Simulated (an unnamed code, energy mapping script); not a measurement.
# EuAg4Sb2: energy mapping under PBE+U (6 eV), part 2 of 3

How strongly do the moments of EuAg4Sb2 couple under PBE+U (6 eV)? The plan is to run several orders and fit a Heisenberg model.

PBE with U = 6 eV on Eu f, ortho-atomic projectors; plane waves, U on orthogonalised atomic orbitals unless named otherwise, collinear spin, no spin–orbit coupling.

So far: Starting point; A first run with parallel moments; A run to fix the orbital filling.

### 4. Order 1: parallel, cell A of 14 atoms

The parallel order is the zero of energy for this cell and mesh.

Input file input.yaml:

```yaml
crystal:
  lattice:
    - [-4.7239, 0.0, 0.0]
    - [0.0, 8.18203481, 0.0]
    - [2.36195, -1.363672468, -8.229666667]
  atoms:
    - { symbol: Eu, position: [0.0, 0.0, 0.0], spin: 7.0 }
    - { symbol: Eu, position: [0.5, 0.5, 0.0], spin: 7.0 }
    - { symbol: Ag, position: [0.78706, 0.92902, 0.57412] }
    - { symbol: Ag, position: [0.28706, 0.42902, 0.57412] }
    - { symbol: Ag, position: [0.71294, 0.57098, 0.42588] }
    - { symbol: Ag, position: [0.21294, 0.07098, 0.42588] }
    - { symbol: Ag, position: [0.348835, 0.782945, 0.69767] }
    - { symbol: Ag, position: [0.848835, 0.282945, 0.69767] }
    - { symbol: Ag, position: [0.151165, 0.717055, 0.30233] }
    - { symbol: Ag, position: [0.651165, 0.217055, 0.30233] }
    - { symbol: Sb, position: [0.61549, 0.87183, 0.23098] }
    - { symbol: Sb, position: [0.11549, 0.37183, 0.23098] }
    - { symbol: Sb, position: [0.88451, 0.62817, 0.76902] }
    - { symbol: Sb, position: [0.38451, 0.12817, 0.76902] }
magnetization:
  spin_polarized: true
kpoints:
  mp_grid: { grid: [7, 4, 7] }
hamiltonian:
  xc: pbe
  hubbard:
    sites:
      - { species: Eu, l: f, u_eff: 6.0 }
      - { site: 0, l: f, u_eff: 6.0, starting_ns: [{ spin: up, occupation_matrix: eu1_major }, { spin: down, occupation_matrix: eu1_minor }] }
      - { site: 1, l: f, u_eff: 6.0, starting_ns: [{ spin: up, occupation_matrix: eu1_major }, { spin: down, occupation_matrix: eu1_minor }] }
    projectors: ortho-atomic
    occupation_matrices:
      eu1_major:
        matrix:
          - [0.993, 0.0, 0.0, 0.0, 0.0, 0.0, -0.002]
          - [0.0, 0.995, 0.0, 0.0, 0.001, 0.0, 0.0]
          - [0.0, 0.0, 0.995, 0.001, 0.0, 0.0, 0.0]
          - [0.0, 0.0, 0.001, 0.992, 0.0, 0.0, 0.0]
          - [0.0, 0.001, 0.0, 0.0, 0.992, 0.0, 0.0]
          - [0.0, 0.0, 0.0, 0.0, 0.0, 0.996, 0.0]
          - [-0.002, 0.0, 0.0, 0.0, 0.0, 0.0, 0.994]
      eu1_minor:
        matrix:
          - [0.002, 0.0, 0.0, 0.0, 0.0, 0.0, 0.0]
          - [0.0, 0.001, 0.0, 0.0, 0.0, 0.0, 0.0]
          - [0.0, 0.0, 0.001, 0.0, 0.0, 0.0, 0.0]
          - [0.0, 0.0, 0.0, 0.002, 0.0, 0.0, 0.0]
          - [0.0, 0.0, 0.0, 0.0, 0.002, 0.0, 0.0]
          - [0.0, 0.0, 0.0, 0.0, 0.0, 0.001, 0.0]
          - [0.0, 0.0, 0.0, 0.0, 0.0, 0.0, 0.001]
scf:
  occupations: { method: fermi_dirac, width: 0.1 }
output:
  eigenvalues: true
  write_density: true
  write_potential: true
  elf: true
  volumetric_format: npy
```

Command:

```
> dft run input.yaml --threads 8 --pin off --max-ram 14336MiB --backend cpu --events-out ev --progress --plain --runs-dir out
```

Numbers of over 12 decimals in the logs are rounded to 6 here.

The program printed:

```text
[...]
Crystal: 14 atoms, lattice volume = 318.086 Å³
Basis set: ecut = 420 eV, 6219 PW (Γ)
Bands: 156, of which v1, the nominal top of the filled ones, is band 123 counted from 1 (122 counted from 0)
Symmetry: 8 space group operations
[...]
k-points: 60 of 196
[...]
Starting moments: Σ|m| = 14 μB on 2 of 14 sites
[...]
SCF iter   1: F=—  HF=-104200.189537 eV  |F-HF|=—  |Δ(HF+E_count)|=         —  Δρ=1.67e-1 (↑1.67e-1 ↓1.26e-1)  dr2=3.18e1  dr2_m=5.98e1  M=14.655 μB ∫|m|=15.646 μB  β_m=1.00  ethr=3.10e-3  ⟨swp⟩=6.0  Hψ=64971  notcnv=0  defer=3
[...]
SCF iter  10: F=—  HF=-104199.161642 eV  |F-HF|=—  |Δ(HF+E_count)|=   6.64e-2  Δρ=3.56e-4 (↑3.56e-4 ↓1.73e-4)  dr2=9.14e-5  dr2_m=1.99e-4  M=14.084 μB ∫|m|=14.432 μB  β_m=0.30  ethr=1.78e-7  ⟨swp⟩=3.0  Hψ=30054  notcnv=0  defer=2050
[...]
spin-set hold released at iteration 10 (settled: charge residual and site-moment steps within their bounds): the magnetisation degrees of freedom join the quasi-Newton model from the next iteration; the mixer history was flushed
SCF iter  11: F=—  HF=-104199.192874 eV  |F-HF|=—  |Δ(HF+E_count)|=   3.12e-2  Δρ=2.39e-4 (↑1.41e-4 ↓2.39e-4)  dr2=4.95e-5  dr2_m=9.90e-5  M=14.085 μB ∫|m|=14.432 μB  β_m=0.65  ethr=3.71e-8  ⟨swp⟩=3.0  Hψ=34417  notcnv=0  defer=2050
[...]
SCF iter  15: F=-104199.224912 eV  HF=-104199.224912 eV  |F-HF|=4.82e-8  |Δ(HF+E_count)|=   5.70e-7  Δρ=2.57e-6 (↑2.48e-6 ↓2.57e-6)  dr2=8.41e-8  dr2_m=5.27e-9  M=14.085 μB ∫|m|=14.430 μB  ethr=4.07e-11  ⟨swp⟩=12.1  Hψ=100766  notcnv=0
SCF 1 converged in 15 iterations: F = -104199.224912 eV  dr2 = 8.41e-8
[...]
SCF converged after 15 iterations
Magnetization: 14.0849 μB (130.0424 up, 115.9576 down)
Absolute magnetization: 14.4354 μB (∫|ρ↑−ρ↓|, with the PAW one-centre terms)
[...]
Per-site moments (μB) at R_I (Å): [(6.950034, 1.371324), (6.950034, 1.371324), (-0.00303996, 1.164870), (-0.00303996, 1.164870), (-0.00303996, 1.164870), (-0.00303996, 1.164870), (-0.00565867, 1.150808), (-0.00565867, 1.150808), (-0.00565867, 1.150808), (-0.00565867, 1.150808), (-0.019359, 1.150808), (-0.019359, 1.150808), (-0.019359, 1.150808), (-0.019359, 1.150808)]
Free energy (F): -104199.224912 eV
[...]
Internal energy: -104199.147474 eV  (E = F + TS)
E sigma→0 (E₀):  -104199.186193 eV
Entropy (-TS):   -0.077438 eV (-5.531 meV/atom)
Fermi energy:    13.866497 eV
[...]
--- Specified on-site occupations, and those of the state reported ---
  electrons in the specified blocks: 13.9340 specified, 13.9299 found
  site 1 (l=f) ↓: largest change of an orbital's occupation 0.0012; electrons 0.0100 specified, 0.0080 found; spectral distance 0.0010
[...]
site 1 (l=f) ↑: largest change of an orbital's occupation 0.0005; electrons 6.9570 specified, 6.9569 found; spectral distance 0.0006
[...]
--- Band table (eV; the first three rows and the last of 120) ---
  k-point 0 ↑: bands = [... 119 lower, 11.8243, 11.8361, 11.8459, 11.8477, 11.9263, 13.2480, 13.2485, 13.2818, ... 29 higher]
  k-point 1 ↑: bands = [... 119 lower, 11.8251, 11.8411, 11.8456, 11.8477, 11.9530, 13.0530, 13.2089, 13.2578, ... 29 higher]
  k-point 2 ↑: bands = [... 119 lower, 11.8333, 11.8471, 11.8477, 11.9530, 12.0871, 12.5240, 13.0315, 13.2806, ... 29 higher]
  k-point 59 ↓: bands = [... 119 lower, 15.2397, 15.3175, 15.5555, 16.9057, 17.1881, 17.2600, 17.4485, 17.6508, ... 29 higher]
Occupation matrices written to <dir>
```

Wall time 86 s (8 threads of Arm Neoverse V2, shared host); peak memory 5.3 GiB; 11 min of CPU time.

Spin moment in the sphere by atom:

| atom | spin moment in the sphere (μB) |
| --- | --- |
| Eu1 | 6.95 |
| Eu2 | 6.95 |
| Ag3 | 0.00 |
| Ag4 | 0.00 |
| Ag5 | 0.00 |
| Ag6 | 0.00 |
| Ag7 | -0.01 |
| Ag8 | -0.01 |
| Ag9 | -0.01 |
| Ag10 | -0.01 |
| Sb11 | -0.02 |
| Sb12 | -0.02 |
| Sb13 | -0.02 |
| Sb14 | -0.02 |

The run ends ferromagnetic.

Spin density in the bc plane at fractional x = 0.115, with atoms of Ag and Sb within 0.2 Å of it.

Ten even steps from '_' (0.0 e/Å³) to '@' (3.0 e/Å³), each cell a mean:
```
--..________________________________________--
______________________________________________
______________________________________________
______________________________________________
______________________________________________
______________________________________________
______________________________________________
______________________________________________
______________________________________________
______________________________________________
______________________________________________
______________________________________________
______________________________________________
______________________________________________
______________________________________________
______________________________________________
______________________________________________
______________________________________________
______________________________________________
______________________________________________
______________________________________________
..____________________________________________
**--________________________________________--
@@==______________________________________..**
```
Columns run along b (8.2 Å), rows up along c (8.7 Å). Atoms in or near the plane, at fractional coordinates: Ag at (0.72, 0.30), Sb at (0.37, 0.23).

ELF in the bc plane at fractional x = 0.115, with atoms of Ag and Sb within 0.2 Å of it. It is the smooth field of the valence electrons, not physical close to the nuclei.

Ten even steps from '_' (0.00) to '@' (0.78), each cell a mean:
```
@@@@**..__........______..::==++++--....==%%@@
##++::............____..--++##%%##**::..::++##
::....::----::::......--++##########==..__..::
..::==++++==--::::::::==**********##++::..__..
--++****++==::::::::--++****++++**++==::::..::
++****++++--::::::::--++**++++++++==--::::::--
==++++++++--::::::::::--==++++++--::::::::::--
==++++++==--::::::::::::--====--::::::::::::::
--==++++==--::::::::::::::::--::::::::::::::::
::--------::::::::====--::::::::..::::::::::::
::::::::::::::::--++++--::::................::
::------::....::--====--::..................::
==****++::::::::::::::::::................::::
**####++--::::::::::::::::::..::::::::....::--
**####++::::--==========--::::==++++==::::::--
++++++--::--++========++==::--**%%%%**--::::::
----::::::====--::::--==++::==##@@@@**--::::::
::::::::==++==..____::==++::==##%%%%++--::::::
......::++++--______::==++::--++**++--::::....
..____..++**==::__..==**++--::------::::..____
====::..--##**====++**##++--::::::::::..__..--
@@%%**::::**##########**--::..........__..==%%
@@@@%%--..--**####**++::............____--%%@@
@@@@%%--__..--==--::..____....::::..__..++@@@@
```
Columns run along b (8.2 Å), rows up along c (8.7 Å). Atoms in or near the plane, at fractional coordinates: Ag at (0.72, 0.30), Sb at (0.37, 0.23).

(Continued in part 3 of 3.)

[Logs and program files are shortened in this print: banners, set-up blocks, solver, clock and traceback lines can be left out without a mark of their own.]

[Logs are printed without paths, hosts, clocks, repeated set-up lines and the standing remarks that a program may print on its own settings, such as how far it seeks lower states.]

[Hosts, paths, dates, database ids (printed as entryN), source tags and the programs' standing remarks are cut or masked in the printed files.]

[Where a cell is said to come from a database of computed structures, the database is the Materials Project.]
